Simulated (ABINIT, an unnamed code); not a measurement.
## Dysprosium: heat capacity C_V against temperature, fitted and tested on a withheld row

System: Dysprosium, 2 Dy in the cell, space group P6_3/mmc. Cell as run: a = 3.601, b = 3.601, c = 5.641 Å, angles 90.0, 90.0, 120.0°, 2 atoms.

Method: DFT PBE, scalar-relativistic, plane waves, PseudoDojo norm-conserving, 4f in core pseudopotentials (ABINIT 10.8.3). Settings shared by all rows: cutoff 19 Ha, 12×12×8 k-mesh, nonlocal form Legendre, Gaussian occupations, smearing width 0.01 Ha, 3×3×2 q-mesh, DOS mesh 14×14×8. The files freeze the 4f shell of Dy into the core, so its moment is left out. The base run prints -1.7 GPa, mostly the error of a finite basis; the relaxation, with a smoothed and higher cutoff, had brought the cell to rest. An error of this size shows a cutoff that is short for these files. These are harmonic frequencies at zero temperature: anharmonic shifts and linewidths and thermal expansion are left out. Spin-orbit coupling is left out, which can matter for the heavy elements here. The 4f electrons are frozen in the core as for a trivalent ion, so their moments and any magnetic order are left out. Electron-phonon sums were run after this but are left out, since no second program bore their λ out within 30 %; a λ that a log prints is not taken as a result. The cutoff lies under the value recommended for these files.

Harmonic thermodynamic functions per atom, summed over the density of states scaled to three modes an atom; melting is ignored.

Results; the value marked ? is withheld:

```
temperature (K)  heat capacity C_V (J/mol-atom/K)
              0                              0.00
             50                             16.84
            100                             22.45
            200                             24.28
            300                                 ?
            400                             24.78
            500                             24.84
            600                             24.87
            700                             24.89
            800                             24.90
            900                             24.91
           1000                             24.92
```

What heat capacity C_V should the row at temperature = 300 K hold? Fit a suitable law to the other rows.

**Law.** At high temperature the harmonic heat capacity approaches 3R as C_V = 3R (1 − Θ²/20T² + b/T⁴), a parabola in 1/T², with Θ the second-moment Debye temperature. Only rows above 0.85 × 3R are used. In symbols, C_V = c0 + c1 w + c2 w², w = 10⁴/T², with heat capacity C_V in J/mol-atom/K.

**Fit.** Least squares on 9 rows gives c0 = 24.9456, c1 = -2.7122 and c2 = 0.2166.

```
temperature (K)         w  computed     fit  computed − fit
            100         1     22.45  22.450           0.000
            200      0.25     24.28  24.281          -0.001
            400    0.0625     24.78  24.777           0.003
            500      0.04     24.84  24.837           0.003
            600  0.027778     24.87  24.870           0.000
            700  0.020408     24.89  24.890           0.000
            800  0.015625     24.90  24.903          -0.003
            900  0.012346     24.91  24.912          -0.002
           1000      0.01     24.92  24.918           0.002
```

The intercept, 24.95, stands against 3R = 24.94 J/(mol K). From the linear term, Θ = √(−20 × 10⁴ c1 / c0) = 147 K.

**Prediction.** At temperature = 300 K, w = 0.11111, so the law predicts 24.647 J/mol-atom/K. The computed value is 24.65 J/mol-atom/K, within one unit of its last digit of the prediction. The row lies between fitted rows, so this is an interpolation. The miss is of the size of the rounding of the printed values.

Wall times in the study that this comes from, which may hold more runs than are used here (ABINIT, PBE, Dy, 2 atoms, k-mesh 12×12×8, cutoff 19 Ha), on shared hosts:

| run | q-mesh | hardware | wall time |
| --- | --- | --- | --- |
| single point | – | 16 MPI ranks of Arm Neoverse V1 | 10 s |
| phonons by linear response | 3×3×2 | 16 MPI ranks of Arm Neoverse V1 | 15 min |
| phonon density of states | 3×3×2 | 1 thread of Arm Neoverse V1 | 0.54 s |

Each time is that of one step. Some steps read the files of earlier runs, which need not all be listed here.

[Host names and launcher messages were left out of these logs when they were recorded.]

[Logs are printed without paths, hosts, clocks, repeated set-up lines and the standing remarks that a program may print on its own settings, such as how far it seeks lower states.]

[Hosts, paths, dates, database ids (printed as entryN), source tags and the programs' standing remarks are cut or masked in the printed files.]
